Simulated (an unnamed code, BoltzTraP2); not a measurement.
# Band extrema and thermoelectric coefficients of CaGaSiH, part 2 of 4

Wanted: the gap, valleys, effective masses and constant-relaxation-time transport of CaGaSiH.

unnamed code; DFT PBEsol, scalar-relativistic, plane waves, PAW.

So far, gap on the ground-state mesh (eV): step 2 (a first look on a coarse mesh) 0.151; step 3 (relaxing the atoms, k-mesh 12×12×8, smearing width 0.01 eV) 0.167.

**4. Band mesh and path**

Transport needs the bands over the whole zone. They are solved at fixed density on 18×18×12 points, with empty bands.

input.yaml reads:

```yaml
crystal:
  lattice:
    - [4.0911002717, 0.0, 0.0]
    - [-2.0455501358, 3.5429967647, 0.0]
    - [0.0, 0.0, 4.7628]
  atoms:
    - { symbol: Ca, position: [0.3333333333, 0.6666666667, -0.001879937] }
    - { symbol: Ga, position: [0.0, 0.0, 0.5564226701] }
    - { symbol: Si, position: [0.6666666667, 0.3333333333, 0.4350671662] }
    - { symbol: H, position: [0.0, 0.0, 0.9258901007] }
kpoints:
  mp_grid: { grid: [12, 12, 8] }
  band_path:
    path:
      - [[0.0, 0.0, 0.0], [0.5, 0.0, 0.0], [0.33333333, 0.33333333, 0.0], [0.0, 0.0, 0.0], [0.0, 0.0, 0.5], [0.5, 0.0, 0.5], [0.33333333, 0.33333333, 0.5], [0.0, 0.0, 0.5]]
      - [[0.5, 0.0, 0.5], [0.5, 0.0, 0.0]]
      - [[0.33333333, 0.33333333, 0.5], [0.33333333, 0.33333333, 0.0]]
    npoints: 8
hamiltonian:
  xc: pbesol
scf:
  occupations: { method: gaussian, width: 0.01 }
  n_extra_bands: 10
output:
  eigenvalues: true
  boltztrap: { nscf_kmesh: [18, 18, 12] }
checkpoint:
  read: start.run
  write: ck
  compress: false
  write_wavefunctions: false
  write_every: 100000
```

Launch:

```sh
$ dft run input.yaml --threads 2 --pin off --max-ram 5120MiB --backend cpu --events-out ev --progress --plain --runs-dir out
```

Numbers of over 12 decimals in the logs are rounded to 6 here.

The log of the run:

```text
Warning: checkpoint.read: basis.xc_grid differs: saved 2, current 1 (points along each axis for each point of the dense box; where the key is left out runs that use forces, runs that use the stress, dielectric runs by a finite field, finite-displacement phonons, runs of phonons.displacement_patterns under a GGA or a meta-GGA, phonons by method: dfpt, dielectric runs by the response, runs on support functions, runs on [...]
[...]
Crystal: 4 atoms, lattice volume = 69.036 Å³
Basis set: ecut = 420 eV, 1347 PW (Γ)
Bands: 24, of which v1, the nominal top of the filled ones, is band 14 counted from 1 (13 counted from 0)
Symmetry: 6 space group operations
[...]
k-points: 131 of 1152 (time reversal used)
[...]
SCF iter   1: F=—  HF=-6175.736595 eV  |F-HF|=—  |Δ(HF+E_count)|=         —  Δρ=1.17e-6  dr2=6.11e-10  ethr=9.25e-7  ⟨swp⟩=3.1  Hψ=25496  notcnv=0
eigensolver tolerance schedule: the retry pair's looser diagonalisation over-reported the residual by 424236.37 of it (diagonalisation noise at an unbounded share of the residual, at the tolerance the schedule requests for it); recorded, not acted on — ethr = c·dr2/N_el stays at c = 1.0e-1
[...]
SCF iter   2: F=—  HF=-6175.736594 eV  |F-HF|=—  |Δ(HF+E_count)|=   1.07e-6  Δρ=6.33e-7  dr2=3.94e-10  ethr=2.18e-12  ⟨swp⟩=5.4  Hψ=11505  notcnv=0
SCF iter   3: F=-6175.736594 eV  HF=-6175.736594 eV  |F-HF|=5.46e-11  |Δ(HF+E_count)|=  1.03e-10  Δρ=3.56e-7  dr2=1.11e-10  ethr=1.41e-12  ⟨swp⟩=1.0  Hψ=7565  notcnv=0
SCF 1 converged in 3 iterations: F = -6175.736594 eV  dr2 = 1.11e-10
[...]
NSCF: frozen V_eff on 75 k-points
[...]
SCF converged after 3 iterations
Free energy (F): -6175.736594 eV
[...]
Internal energy: -6175.736594 eV  (E = F + TS)
E sigma→0 (E₀):  -6175.736594 eV
Fermi energy:    8.046350 eV
[...]
--- Band table (eV; the first three rows and the last of 131) ---
  k-point 0: bands = [... 10 lower, 3.2207, 5.6438, 7.0866, 7.0866, 8.9310, 10.7814, 10.7814, 11.3598, ... 6 higher]
  k-point 1: bands = [... 10 lower, 2.7826, 6.0899, 7.1483, 7.1483, 9.0327, 10.3273, 10.3273, 11.3181, ... 6 higher]
  k-point 2: bands = [... 10 lower, 1.9979, 6.8973, 7.3169, 7.3169, 9.2755, 9.8129, 9.8129, 10.8511, ... 6 higher]
  k-point 130: bands = [... 10 lower, 0.5122, 3.1378, 4.1308, 5.9638, 9.4265, 11.4683, 11.5392, 11.7723, ... 6 higher]
```

It took 25 s on 2 threads of Arm Neoverse V2, shared host; peak memory 0.54 GiB; 51 s of CPU time.

Numbers from this step:

```yaml
gap_on_the_ground_state_mesh: 0.1672 eV
```

Electronic bands along the path, in eV, zero at the Fermi level of the run; v1 is the highest filled band, c1 the lowest empty one:

```
    point     v4     v3     v2     v1    c1    c2    c3    c4
        Γ  -4.83  -2.40  -0.96  -0.96  0.89  2.73  2.73  3.31
  halfway  -5.41  -3.12  -1.94  -1.66  0.71  2.34  2.58  2.66
        M  -7.38  -3.57  -2.16  -1.21  0.08  1.24  2.17  2.44
  halfway  -7.36  -3.88  -2.97  -1.15  0.51  1.62  2.58  3.30
        K  -7.61  -4.49  -3.09  -1.07  0.27  2.00  3.15  4.23
  halfway  -5.62  -3.12  -2.54  -1.78  1.68  1.78  2.17  3.21
        Γ  -4.83  -2.40  -0.96  -0.96  0.89  2.73  2.73  3.31
  halfway  -6.05  -1.15  -0.73  -0.73  1.23  1.77  1.77  2.81
        A  -6.96  -0.41  -0.41  -0.08  1.26  1.26  1.28  2.20
  halfway  -6.47  -3.79  -1.69  -1.42  1.17  2.37  2.49  3.50
        L  -6.86  -5.11  -2.36  -2.35  0.95  2.39  3.49  4.12
  halfway  -6.97  -5.02  -3.28  -2.20  1.91  2.32  3.55  3.66
        H  -7.53  -4.91  -3.92  -2.08  1.38  3.42  3.49  3.73
  halfway  -6.37  -4.11  -2.46  -1.53  1.96  2.43  2.81  3.16
        A  -6.96  -0.41  -0.41  -0.08  1.26  1.26  1.28  2.20
jump to L  -6.86  -5.11  -2.36  -2.35  0.95  2.39  3.49  4.12
  halfway  -7.16  -4.38  -2.26  -1.77  0.33  1.95  2.96  3.34
        M  -7.38  -3.57  -2.16  -1.21  0.08  1.24  2.17  2.44
jump to H  -7.53  -4.91  -3.92  -2.08  1.38  3.42  3.49  3.73
  halfway  -7.57  -4.22  -4.12  -1.66  1.87  2.42  2.90  3.41
        K  -7.61  -4.49  -3.09  -1.07  0.27  2.00  3.15  4.23
```

The path shows an indirect gap of 0.17 eV (valence top at A, conduction bottom at M). The least direct gap is 1.29 eV.

**5. Curvature at the band edges**

Central differences along 13 directions give the curvature at each extremum. Two step lengths are used, which the caption names.

input.yaml, the sections that differ from step 4:

```yaml
kpoints:
  mp_grid: { grid: [12, 12, 8] }
output:
  eigenvalues: true
  eigenstates:
    kpoints:
      - [0.0, -0.5, 0.0]
      - [0.005208951, -0.502604475, 0.0]
      - [0.0, -0.495488916, 0.0]
      - [0.0, -0.5, 0.006064185]
      - [0.003683284, -0.498651824, 0.0]
      - [0.003683284, -0.50503146, 0.0]
      - [0.003683284, -0.501841642, 0.004288027]
      - [0.003683284, -0.501841642, -0.004288027]
      [... 204 more points cut here ...]
# crystal, hamiltonian, scf, checkpoint: as in step 4
```

The log of the run:

```text
[...]
Crystal: 4 atoms, lattice volume = 69.036 Å³
Basis set: ecut = 420 eV, 1347 PW (Γ)
Bands: 24, of which v1, the nominal top of the filled ones, is band 14 counted from 1 (13 counted from 0)
Symmetry: 6 space group operations
[...]
k-points: 131 of 1152 (time reversal used)
[...]
SCF iter   3: F=-6175.736594 eV  HF=-6175.736594 eV  |F-HF|=5.46e-11  |Δ(HF+E_count)|=  1.03e-10  Δρ=3.56e-7  dr2=1.11e-10  ethr=1.41e-12  ⟨swp⟩=1.0  Hψ=7565  notcnv=0
SCF 1 converged in 3 iterations: F = -6175.736594 eV  dr2 = 1.11e-10
[...]
SCF converged after 3 iterations
Free energy (F): -6175.736594 eV
[...]
Internal energy: -6175.736594 eV  (E = F + TS)
E sigma→0 (E₀):  -6175.736594 eV
Fermi energy:    8.046350 eV
[...]
--- Band table (eV; the first three rows and the last of 131) ---
  k-point 0: bands = [... 10 lower, 3.2207, 5.6438, 7.0866, 7.0866, 8.9310, 10.7814, 10.7814, 11.3598, ... 6 higher]
  k-point 1: bands = [... 10 lower, 2.7826, 6.0899, 7.1483, 7.1483, 9.0327, 10.3273, 10.3273, 11.3181, ... 6 higher]
  k-point 2: bands = [... 10 lower, 1.9979, 6.8973, 7.3169, 7.3169, 9.2755, 9.8129, 9.8129, 10.8511, ... 6 higher]
  k-point 130: bands = [... 10 lower, 0.5122, 3.1378, 4.1308, 5.9638, 9.4265, 11.4683, 11.5392, 11.7723, ... 6 higher]
```

Wall time 17 s (2 threads); peak memory 0.5 GiB.

This step gave:

- gap: 0.1672 eV
- least direct gap at the extrema: 1.292 eV

Principal masses from central differences at 0.008 and 0.03 1/Å; none where several bands meet, where no mass tensor could be fitted or where the gap at the point is too small for a parabola. Band extrema:

```
      band  point      k1      k2    k3  valleys in the zone  degeneracy  E - E_VBM (eV)  direct gap there (eV)  m1 (m_e)  m2 (m_e)  m3 (m_e)  DOS mass of one valley (m_e)  conductivity mass (m_e)  non-parabolicity (1/eV)
conduction      M       0    -0.5     0                    3           1          0.1672                  1.292     0.129     0.278      2.65                         0.457                    0.256                        -
conduction      K  0.3333  0.3333     0                    2           1          0.3496                  1.337     0.182       0.6       0.6                         0.403                     0.34                        -
conduction      Γ       0       0     0                    1           1           0.968                  1.844     0.108     0.108     0.977                         0.225                    0.153                     0.61
   valence      A       0       0  -0.5                    1           1               0                  1.341     0.254      0.32      0.32                         0.296                    0.294                        -
```

Cartesian directions of the cell. Directional masses, by row:

```
      band  point  branch from the edge  offset from the edge (eV)  m along 100 (m_e)  m along 010 (m_e)  m along 001 (m_e)  m along 110 (m_e)  m along 101 (m_e)  m along 011 (m_e)  m along 111 (m_e)
conduction      M                     1                          0              0.129              0.592              0.438              0.212                0.2               2.48              0.351
conduction      K                     1                          0                0.6                0.6              0.182                0.6              0.279              0.279               0.34
conduction      Γ                     1                          0              0.108              0.108              0.981              0.108              0.194              0.194              0.153
   valence      A                     1                          0              0.319              0.319              0.253              0.319              0.284              0.284              0.294
```

The band alignment (eV, zero at the valence-band maximum):

```
              energy (eV)
conduction M         0.17
conduction K         0.35
conduction Γ         0.97
   valence A         0.00
```

The refined gap is 0.167 eV, within a few meV of the value on the ground-state mesh.

(Continued in part 3 of 4.)

[Launcher and loader lines and one remark on files are left out of these logs.]

[Logs are printed without paths, hosts, clocks, repeated set-up lines and the standing remarks that a program may print on its own settings, such as how far it seeks lower states.]

[Hosts, paths, dates, database ids (printed as entryN), source tags and the programs' standing remarks are cut or masked in the printed files.]
